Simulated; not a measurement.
# ZnSe (Stilleite, F-43m): modes against biaxial strain in the (111) plane, part 3 of 3

Aim: how do the optical modes of ZnSe (Stilleite, F-43m) shift and split under this strain?

DFT LDA, scalar-relativistic, plane waves, PAW; PAW set soft_1.

So far, mean static dielectric tensor (ions relaxed, fixed cell): step 4 (modes at rest) 10.1; step 6 (strain 4 %) 11.2.

## Step 7: A member of the series: biaxial strain of -4 % in the (111) plane

The cell takes a biaxial strain of -4 % in the (111) plane. The strained lengths are held, while the rest of the cell and the atoms relax.

File input.yaml:

```yaml
crystal:
  lattice:
    - [0.1128272025, 2.785155611, 2.785155611]
    - [2.785155611, 0.1128272025, 2.785155611]
    - [2.785155611, 2.785155611, 0.1128272025]
  atoms:
    - { symbol: Zn, position: [-0.0032363115, -0.0032363115, -0.0032363115] }
    - { symbol: Se, position: [0.7532363115, 0.7532363115, 0.7532363115] }
  conventional_axes: [[-1, 1, 0], [0, -1, 1], [1, 1, 1]]
kpoints:
  mp_grid: { grid: [12, 12, 12] }
hamiltonian:
  xc: lda
  pseudopotentials: { kind: paw, paw: { folder: soft_1 }, xc_functional: pbe }
scf:
  occupations: { method: gaussian, width: 0.02 }
output:
  forces: true
  stress: true
  eigenvalues: true
relax:
  adjacent_minimum: "off"
  f_tol: 0.001
  max_steps: 60
  cell: { stress_tol: 0.01, fix: [a, b, gamma] }
```

The run is started by

```console
$ dft run input.yaml --threads 4 --pin off --max-ram 10240MiB --backend cpu --events-out ev --progress --plain --runs-dir out
```

Numbers of over 12 decimals in the logs are rounded to 6 here.

Log:

```text
[...]
Crystal: 2 atoms, lattice volume = 40.585 Å³
Basis set: ecut = 420 eV, 785 PW (Γ)
Bands: 18, of which v1, the nominal top of the filled ones, is band 14 counted from 1 (13 counted from 0)
Symmetry: 6 space group operations
[...]
k-points: 189 of 1728 (time reversal used)
[...]
k-point 188: bands = [... 10 lower, 1.2187, 1.5684, 7.0039, 7.0039, 10.8969, 14.4559, 14.4559, 16.3900]
--- Relaxed structure (4 steps of the walk, 4 accepted, 2 SCFs on fresh bases) ---
[...]
cell:  # Å, volume = 40.8742 Å³
    - [0.126315, 2.798643, 2.798643]
    - [2.798643, 0.126315, 2.798643]
    - [2.798643, 2.798643, 0.126315]
  atoms:
    - { symbol: Zn, position: [-0.00439192, -0.00439192, -0.00439192] }
    - { symbol: Se, position: [0.754392, 0.754392, 0.754392] }
[key lines of the parts left out:]
SCF converged after 7 iterations
Free energy (F): -8630.795918 eV
Fermi energy:    8.519775 eV
P = ⅓ Tr σ = 4.2261 GPa (42.261 kbar)
```

Wall time 20 s (4 threads of Arm Neoverse V2, shared host); peak memory 0.48 GiB.

The steps of the relaxation:

```tsv
step	energy less that of the first step (eV)	largest force component (eV/Å)	pressure (GPa)	volume (Å³)
1	0.0000	0.0665	4.99	40.59
2	-0.0015	0.0376	4.47	40.79
3	-0.0019	0.0002	4.22	40.88
4*	-0.0019	0.0002	4.22	40.88
5	-0.0019	0.0000	4.23	40.87
6*	-0.0019	0.0000	4.23	40.87
```

Relaxation steps marked * repeat the geometry before them on a plane-wave basis chosen anew for their cell, so energy and pressure can jump there.

The run keeps the 6 symmetry operations that it works with, so distortions that break them were not tested.

```tsv
conventional cell, symmetrised	before	after	change
a (Å)	3.779	3.779	+0.0 %
b (Å)	3.779	3.779	+0.0 %
c (Å)	9.843	9.914	+0.7 %
volume (Å³/atom)	20.29	20.44	+0.7 %
```

The atoms that moved most (Å, as changes of fractional coordinates times the final cell):

```tsv
atom	dx	dy	dz	length
Zn1	-0.007	-0.007	-0.007	0.011
Se2	0.007	0.007	0.007	0.011
```

The relaxed structure:

```
Zn Se
1.0
     0.12631    2.79864    2.79864
     2.79864    0.12631    2.79864
     2.79864    2.79864    0.12631
Zn Se
1 1
Direct
  0.99561 0.99561 0.99561
  0.75439 0.75439 0.75439
```

Numbers from this step:

* pressure: 4.226 GPa
* gap on the k-mesh: 1.183 eV
* volume per atom: 20.44 Å³

The largest force component left is 0.032 meV/Å.

## Step 8: Zone-centre modes of the member: biaxial strain of -4 % in the (111) plane

The zone-centre modes follow for biaxial strain of -4 % in the (111) plane, with the response to a field.

input.yaml, the sections that differ from step 7:

```yaml
crystal:
  lattice:
    - [0.1263149939, 2.7986434024, 2.7986434024]
    - [2.7986434024, 0.1263149939, 2.7986434024]
    - [2.7986434024, 2.7986434024, 0.1263149939]
  atoms:
    - { symbol: Zn, position: [-0.0043919245, -0.0043919245, -0.0043919245] }
    - { symbol: Se, position: [0.7543919245, 0.7543919245, 0.7543919245] }
scf:
  occupations: { method: fixed }
output:
  eigenvalues: true
phonons:
  method: dfpt
  dielectric: true
  rigid_motions: translations
# kpoints, hamiltonian: as in step 7
# relax: removed
```

Log:

```text
[...]
Crystal: 2 atoms, lattice volume = 40.874 Å³
Basis set: ecut = 420 eV, 821 PW (Γ), exchange–correlation on 54×54×54 points (8 copies of the dense FFT grid, shifted against one another)
Bands: 18, of which v1, the nominal top of the filled ones, is band 14 counted from 1 (13 counted from 0)
Symmetry: 6 space group operations
k-points: 476 of 1728 (irreducible under 2 space group operations, time reversal used)
[...]
optical modes at Γ + LO–TO along q̂ = [1.0000, 0.0000, 0.0000]:
      ω (cm⁻¹)  modes    IR ((D/Å)²/amu)
[...]
optical modes at Γ + LO–TO along q̂ = [0.0000, 1.0000, 0.0000]:
      ω (cm⁻¹)  modes    IR ((D/Å)²/amu)
[...]
268.09      1             2.3485
  optical modes at Γ + LO–TO along q̂ = [0.0000, 0.0000, 1.0000]:
      ω (cm⁻¹)  modes    IR ((D/Å)²/amu)
        235.85      1             2.4817
        236.28      1             2.1493
        268.09      1             2.3485
[key lines of the parts left out:]
SCF converged after 10 iterations
Free energy (F): -8630.795919 eV
Fermi energy:    7.928153 eV
```

The job ended after 61 s (4 threads; peak memory 1.6 GiB; 3.9 min of CPU time).

Numbers from this step:

- sum-rule residual before enforcement: 2.61e-4 eV/Å²
- miss of the charge sum rule: 4.83e-4 e
- estimated error of the dielectric tensor: 0.02154
- estimated error of the Born charges: 0.01682 e
- highest optical mode at the zone centre (no LO-TO term): 236.3 cm⁻¹
- lowest optical zone-centre mode: 235.6 cm⁻¹
- mean high-frequency dielectric constant: 7.509
- largest Born charge (third of the trace): 1.897 e
- mean static dielectric constant: 9.688
- top of the zone-centre spectrum with the field: 268.1 cm⁻¹

Without the LO-TO term. Patterns of degenerate modes are one choice out of their space. The modes at Γ (shares of kinetic energy by element, %):

```tsv
mode	frequency (cm⁻¹)	symmetry	Zn %	Se %
1	0.0	acoustic	45	55
2	0.0	acoustic	45	55
3	0.0	acoustic	45	55
4	235.6	A1	55	45
5	236.3	E	55	45
6	236.3	E	55	45
```

Transverse modes. Lines of the infrared spectrum (strongest = 100):

```tsv
position (cm⁻¹)	lines merged	relative intensity
236	2	100
```

Without the LO-TO term the lowest optical mode is real, 236 cm⁻¹, and the highest lies at 236.3 cm⁻¹.

The log warns of the k mesh: “the force constants stand on the 12×12×12 k-mesh, whose period is 12.29 times the interband length at k = (0.0000, 0.0000, 0.0000), direct gap 1.183 eV, under 14: take them and everything formed from them as unconverged”. So the frequencies of this run count as unconverged too.

## Step 9: The series together

The members are set side by side, also those not shown above.

Stress is positive in compression; energies are extrapolated to zero smearing, and E0 is that at rest; the axis is the normal of the plane; the edges not held and the atoms are relaxed in each cell. State of the crystal along the series:

```tsv
strain (%)	in-plane stress (GPa)	free strain along [111] (%)	E - E0 (meV/atom)	gap on mesh (eV)	ε∞ along the axis	ε∞ across the axis, mean	ε0 along the axis	ε0 across the axis, mean	largest Born charge in size, a third of the trace (e)
-4	6.338	2.807	32.79	1.183	7.801	7.363	10.32	9.372	1.897
-3	4.646	2.08	18.19	1.232	7.69	7.37	10.24	9.489	1.912
-2	3.023	1.369	7.963	1.257	7.604	7.398	10.18	9.652	1.929
-1	1.472	0.6751	1.96	1.26	7.542	7.445	10.14	9.86	1.948
0	-0.00238	0	0	1.247	7.507	7.507	10.11	10.11	1.969
1	-1.394	-0.6583	1.902	1.124	7.489	7.588	10.09	10.42	1.99
2	-2.7	-1.295	7.462	1.01	7.499	7.682	10.09	10.78	2.014
3	-3.916	-1.911	16.47	0.906	7.531	7.788	10.1	11.2	2.038
4	-5.041	-2.506	28.7	0.8181	7.582	7.908	10.11	11.69	2.062
```

Without the LO-TO term; optical modes are counted from below at rest and tracked from member to member by their patterns, and modes that stay within 0.3 cm⁻¹ of each other stand once; labels, where given, are those at rest; the edges not held and the atoms are relaxed in each cell. Optical modes along the series:

```tsv
strain (%)	optical mode 1 T2, doublet (cm⁻¹)	optical mode 2 T2, singlet (cm⁻¹)
-4	236.3	235.6
-3	232.6	230.3
-2	228.2	225.5
-1	223.3	221.4
0	217.8	217.8
1	211.8	214.8
2	205.3	212.5
3	198.4	210.7
4	191.1	209.4
```

Value and slope at zero strain of a cubic (a lower polynomial where under five rows exist) through the rows within 2 % of rest. Slopes at rest:

```tsv
mode	frequency (cm⁻¹)	shift per percent of strain (cm⁻¹)	shift per GPa of compressive stress (cm⁻¹)
optical mode 1 T2, doublet	217.8	-5.77	4.02
optical mode 2 T2, singlet	217.8	-3.26	2.28
```

## Step 10: Summary of results

```json
{"members": "9", "highest optical mode at the zone centre (no LO-TO term), at rest": "217.8 cm⁻¹", "biaxial modulus in the (111) plane": "143 GPa", "optical mode 1 T2, doublet, shift per percent": "-5.77 cm⁻¹", "optical mode 2 T2, singlet, shift per percent": "-3.26 cm⁻¹"}
```

The stress changes by 1.43 GPa for each percent, a biaxial modulus of 143 GPa in the (111) plane. For each percent the free edge responds with -0.67 %. The strain lowers the symmetry: the level at 217.8 cm⁻¹ splits, into 236.3 and 235.6 cm⁻¹ at -4 %. The fastest shift in the table of slopes is -5.8 cm⁻¹ for each percent (optical mode 1 T2, doublet), or 4.0 cm⁻¹ for each GPa of compressive stress. For small strain, the measured shift of a line that Raman or infrared light can see, divided by its slope, estimates the stress, if the state of stress is of this kind. For infrared-active modes these slopes hold for the transverse lines; longitudinal ones carry the field and shift otherwise. With the field response the log warns that the k mesh is coarse for the force constants too, so the frequencies are to be taken as unconverged. These are harmonic frequencies at zero temperature: anharmonic shifts, linewidths and thermal expansion are left out. The PAW files were made for PBE; the program adapts parts of them to the functional of the run, but their partial waves stay those of PBE, an approximation that was not tested in this session. Only the zone centre was solved, so an instability at another wavevector cannot show here.

[Logs are printed without paths, hosts, clocks, repeated set-up lines and the standing remarks that a program may print on its own settings, such as how far it seeks lower states.]

[Hosts, paths, dates, database ids (printed as entryN), source tags and the programs' standing remarks are cut or masked in the printed files.]
